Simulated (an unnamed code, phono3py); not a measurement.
Entries from a set of simulations; values are calculated unless marked as measured.

### Heat carried by phonons in AlAs (F-43m)

Symmetry: F-43m, No. 216, cubic system. Conventional cell: a = 5.629 Å, b = 5.629 Å, c = 5.629 Å, α = 90.00°, β = 90.00°, γ = 90.00°. Nearest to Al lie 4 As at 2.44 Å. As has 4 Al at 2.44 Å nearest. Farther neighbours are not listed.

```xyz
2
Lattice="0.0000 2.8144 2.8144 2.8144 0.0000 2.8144 2.8144 2.8144 0.0000" Properties=species:S:1:pos:R:3 pbc="T T T"
Al    0.0000    0.0000    0.0000
As    1.4072    1.4072    1.4072
```

```
method                                     : DFT LDA, scalar-relativistic, plane waves, PAW; PAW set soft_1
program                                    : unnamed code
settings of one run                        : cutoff 420 eV, 6×6×6 k-mesh, fixed occupations, search for lower states off, third order supercell 3×3×3, pair cutoff 4.13 Å, distances inside cutoff 2, atoms in the supercell 54, q-mesh of the transport sums 19×19×19, isotopes natural, dipole term asked on, 6×6×6 q-mesh, PAW set soft 1
cost                                       : 6 runs, 38 min in all on 8 threads of Arm Neoverse V2, shared host (the runs of this entry)
notes                                      : The program’s warnings: phonon interpolation lacks quadrupole term, rigid motions undeclared and third order batch solves more supercells. The first rung (16 atoms, cutoff 2.59 Å) gave 79.3 W/(m K) by relaxation time for 0.19 times the cost of the last; short cutoffs miss scattering channels and can err either way, and the meshes changed too. A measured thermal conductivity near room temperature is 98 W/m/K (arXiv:1611.05714); the calculated 75.6 W/m/K differs by -23 %. Missing scattering can’t explain a value that is too low; the supercell, the cutoff, the meshes, the functional and the use of 0 K frequencies can. The conductivities include the coherence part between close branches; the shares for grains, isotopes, branches and paths are of the relaxation-time populations alone. Cubic couplings among atoms farther apart than the pair cutoff are dropped, and neither the cutoff nor the q-mesh was shown to be converged here.
highest frequency                          : 395 cm⁻¹
Debye temperature from the second moment   : 491 K
κ at 300 K (relaxation time)               : 77.34 W/m/K
κ at 300 K (full solution)                 : 75.61 W/m/K
mean free path at half of κ                : 247 nm
share of κ above the three lowest branches : 0.046
```

The lattice of AlAs conducts 75.6 W/(m K) at 300 K by LDA (mean over directions, full solution). The full solution lies -2 % from the relaxation-time value at 300 K, so the relaxation-time approximation serves here.

[Logs are printed without paths, hosts, clocks, repeated set-up lines and the standing remarks that a program may print on its own settings, such as how far it seeks lower states.]

[Hosts, paths, dates, database ids (printed as entryN), source tags and the programs' standing remarks are cut or masked in the printed files.]

[A step with changed settings may run another functional than the one named; its input shows which.]
